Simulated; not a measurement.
## From J_ij to an ordering temperature, by hand: CaIrO3

Given the computed couplings of CaIrO3, work out by hand what they imply, and check the program's own numbers.

Program: an electronic-structure code. Level of theory: PBE with U = 2 eV on Ir d; plane-wave spin-polarised DFT, collinear, default PAW files, exchange couplings from one run's states. Results are calculated unless marked as measured.

Experimental background.

“A jeff = 1/2 pseudospinon continuum in CaIrO3” (2020, arxiv:2008.12921) quotes from earlier work for CaIrO3, post-perovskite (bulk crystal): ordering temperature (Neel temperature) about 110 K [Literature value from cited earlier work].

### Step 1. The starting structure

The structure is orthorhombic, space group Cmcm (No. 63). Conventional cell: a = 3.147 Å, b = 9.869 Å, c = 7.302 Å, α = 90.00°, β = 90.00°, γ = 90.00°. Nearest to Ca lie 8 O at 2.33 to 2.51 Å. Ir has 6 O at 1.97 to 2.05 Å nearest. Nearest to O lie 2 Ir at 1.97 Å and 2 Ca at 2.33 Å. Nearest to O lie 2 Ir at 2.05 Å and 3 Ca at 2.46 to 2.51 Å. Farther neighbours and most contacts between anions are not listed.

### Step 2. The couplings

Contents of input.yaml:

```yaml
crystal:
  lattice:
    - [1.5733, -4.9345, 0.0]
    - [3.1466, 9.869, 0.0]
    - [0.0, 0.0, 7.3019]
  atoms:
    - { symbol: Ca, position: [0.2498, 0.3751, 0.25] }
    - { symbol: Ca, position: [0.2498, 0.8751, 0.25] }
    - { symbol: Ca, position: [0.7502, 0.1249, 0.75] }
    - { symbol: Ca, position: [0.7502, 0.6249, 0.75] }
    - { symbol: Ir, position: [0.0, 0.0, 0.0], spin: 0.4 }
    - { symbol: Ir, position: [0.0, 0.5, 0.0], spin: -0.4 }
    - { symbol: Ir, position: [0.0, 0.0, 0.5], spin: -0.4 }
    - { symbol: Ir, position: [0.0, 0.5, 0.5], spin: 0.4 }
    - { symbol: O, position: [0.9244, 0.0378, 0.25] }
    - { symbol: O, position: [0.9244, 0.5378, 0.25] }
    - { symbol: O, position: [0.0756, 0.4622, 0.75] }
    - { symbol: O, position: [0.0756, 0.9622, 0.75] }
    - { symbol: O, position: [0.6276, 0.1862, 0.4495] }
    - { symbol: O, position: [0.6276, 0.6862, 0.4495] }
    - { symbol: O, position: [0.3724, 0.3138, 0.9495] }
    - { symbol: O, position: [0.3724, 0.8138, 0.9495] }
    - { symbol: O, position: [0.3724, 0.3138, 0.5505] }
    - { symbol: O, position: [0.3724, 0.8138, 0.5505] }
    - { symbol: O, position: [0.6276, 0.1862, 0.0505] }
    - { symbol: O, position: [0.6276, 0.6862, 0.0505] }
magnetization:
  spin_polarized: true
kpoints:
  mp_grid: { grid: [8, 4, 4] }
  band_path:
    path:
      - [0.0, 0.0, 0.0]
      - [0.0, 0.0, 0.5]
      - [0.0, 0.5, 0.5]
      - [0.0, 0.5, 0.0]
      - [0.0, 0.0, 0.0]
      - [0.5, -0.5, 0.0]
      - [0.5, -0.5, 0.5]
    npoints: 11
hamiltonian:
  xc: pbe
  hubbard:
    sites: [{ species: Ir, l: d, u_eff: 2.0, starting_ns: occupation_matrices }]
scf:
  occupations: { method: fermi_dirac, width: 0.02 }
  lower_state_search: "off"
output:
  write_bands: true
  eigenstates:
    nscf_kmesh: { grid: [10, 5, 4] }
    top_band: c135
    exchange_couplings: { magnetic: [{ species: Ir }] }
checkpoint:
  read: ground.run
```

Started as:

```console
$ dft run input.yaml --threads 8 --pin off --max-ram 15360MiB --backend cpu --events-out ev --progress --plain --runs-dir out
```

Numbers of over 12 decimals in the logs are rounded to 6 here.

What it wrote:

```text
[...]
k-point 1 ↑: bands = [... 86 lower, 11.4442, 12.1548, 12.3672, 12.4960, 13.0977, 13.1403, 15.3419, 15.4183, ... 17 higher]
  k-point 2 ↑: bands = [... 86 lower, 11.7392, 11.7392, 12.5196, 12.5196, 12.9693, 12.9693, 15.3890, 15.3890, ... 17 higher]
  k-point 53 ↓: bands = [... 86 lower, 12.0215, 12.0215, 12.1170, 12.1170, 12.8261, 12.8261, 15.1427, 15.1427, ... 17 higher]
Occupation matrices written to <dir>
[key lines of the parts left out:]
SCF converged after 10 iterations
Magnetization: 0.0000 μB (90.0000 up, 90.0000 down)
Free energy (F): -61815.909319 eV
Fermi energy:    12.672061 eV
```

Elapsed: 22 min, on 8 threads of Intel Xeon 6975P-C (Granite Rapids), shared host; peak memory 5.7 GiB; 2.9 h of CPU time.

This run about the antiferromagnetic state, at constrained moments, gave the couplings below. The convention is E = −Σ J_ij e_i·e_j over ordered pairs of unit vectors, so every pair counts twice and J > 0 favours parallel moments. The Ir atoms that carry the moments see the same couplings, so one of them stands for all; s is +1 for neighbours whose moment is parallel in this state and −1 for opposed ones.

| distance (Å) | neighbours z | s | J (meV) |
| --- | --- | --- | --- |
| 3.15 | 2 | -1 | -3.06 |
| 3.65 | 2 | -1 | -9.47 |
| 4.82 | 4 | +1 | 0.364 |
| 5.18 | 2 | +1 | 0.0175 |
| 5.18 | 2 | -1 | 0.00664 |
| 6.29 | 2 | +1 | -0.587 |

Shells beyond 6.29 Å are left out: from this cut on the running sum stays, over the next shells, within 2.5 % of the sum out to 11.0 Å, so closeness to the program's value is partly built in; the exercise shows the formula.

### Step 3. The molecular field

Replace the neighbours of one spin by their thermal mean, ⟨e_j⟩ = s_j m ẑ. Since each pair enters the energy twice, the spin feels E = −h e_z with h = 2 J₀ m and J₀ = Σ z s J. A classical unit vector in this field has m = L(h/k_BT), and the Langevin function starts as L(x) ≈ x/3. A solution with m ≠ 0 first appears where 2 J₀/(3 k_BT) = 1.

| distance (Å) | z × s × J | term (meV) | running J₀ (meV) | 2 J₀/3k_B (K) |
| --- | --- | --- | --- | --- |
| 3.15 | 2 × (-1) × (-3.06) | 6.12 | 6.12 | 47.3 |
| 3.65 | 2 × (-1) × (-9.47) | 18.9 | 25.1 | 194 |
| 4.82 | 4 × (+1) × (0.364) | 1.46 | 26.5 | 205 |
| 5.18 | 2 × (+1) × (0.0175) | 0.035 | 26.6 | 205 |
| 5.18 | 2 × (-1) × (0.00664) | -0.0133 | 26.5 | 205 |
| 6.29 | 2 × (+1) × (-0.587) | -1.17 | 25.4 | 196 |

With k_B = 0.08617 meV/K: T = 2 × 25.36 / (3 × 0.08617) = 196 K. The program, summing all shells, gives 195 K.

### Step 4. A check against total energies

The energy of a collinear order is −Σ z s J a spin, with the signs s of that order. Summed by program over every pair out to 11.0 Å, against the free energies of self-consistent runs at a smearing of 0.02 eV (meV a magnetic atom, above «antiferro q=(0,1/2,0) +−−+»; q in fractions of the reciprocal vectors of the smallest cell):

| typed order | from the couplings | self-consistent | largest moment (μB) |
| --- | --- | --- | --- |
| antiferro q=(0,0,1/2) +−+− | 29.2 | 10.5 | 0.38 |
| antiferro +− | 17.5 | 13.0 | 0.37 |
| antiferro q=(1/2,1/2,0) +−−+ | 17.9 | 13.5 | 0.37 |
| ferro ++ | 53.6 | 19.0 | 0.42 |

### Step 5. Summary of results

* J₀ from the table: 25.4 meV
* mean-field temperature by hand: 196 K
* mean-field temperature of the program: 195 K

**Reading.** The table gives J₀ = 25.4 meV and a mean-field temperature of 196 K, 0.52 % from the program's value. Summed by distance, the neighbours at 3.65 Å support the order most, with 18.9 meV. The couplings miss the energies of the other orders by up to 183 %; leaving out the last 1 Å of pairs moves the sums by up to 0.108 meV. Mean field leaves out fluctuations and overshoots; the program gave no Tyablikov temperature for this state. Possible causes of the miss against experiment: mean field itself overshoots; the U used is a customary value.

To bear in mind: The temperatures are classical; the common factor (S+1)/S = 3 would raise each of them and widen every miss. This exercise is set only for crystals whose listed pairs give the program's mean-field value within 4 %, so that agreement is no test of the method. Temperatures are for classical spins of fixed length. The cell is a database entry; whether it is the phase that this substance takes at low temperature was not checked, so the results belong to this structure alone. Left out of this account: 1 Monte Carlo run that failed a check (kept pairs that miss the full mean field or do not join the spins in all directions, a cold end out of equilibrium, or a doubtful anisotropy). The self-consistent state leaves out spin–orbit coupling, though moments sit on 4d or 5d atoms. The program's own search for lower states was off in the run that this rests on.

Calculation against experiment:

```
                quantity  measured  mean field, by hand
ordering temperature (K)       110        196 (+78.4 %)
```

Measured values from arxiv:2008.12921 (2020).

Verdict: The ordering temperature is off by +78.4 %: a clear miss. Mean-field temperatures run high for given couplings and spin length. No cell relaxation is part of this session.

[Logs and program files are shortened in this print: banners, set-up blocks, solver, clock and traceback lines can be left out without a mark of their own.]

[Logs are printed without paths, hosts, clocks, repeated set-up lines and the standing remarks that a program may print on its own settings, such as how far it seeks lower states.]

[Hosts, paths, dates, database ids (printed as entryN), source tags and the programs' standing remarks are cut or masked in the printed files.]

[Where a cell is said to come from a database of computed structures, the database is the Materials Project.]
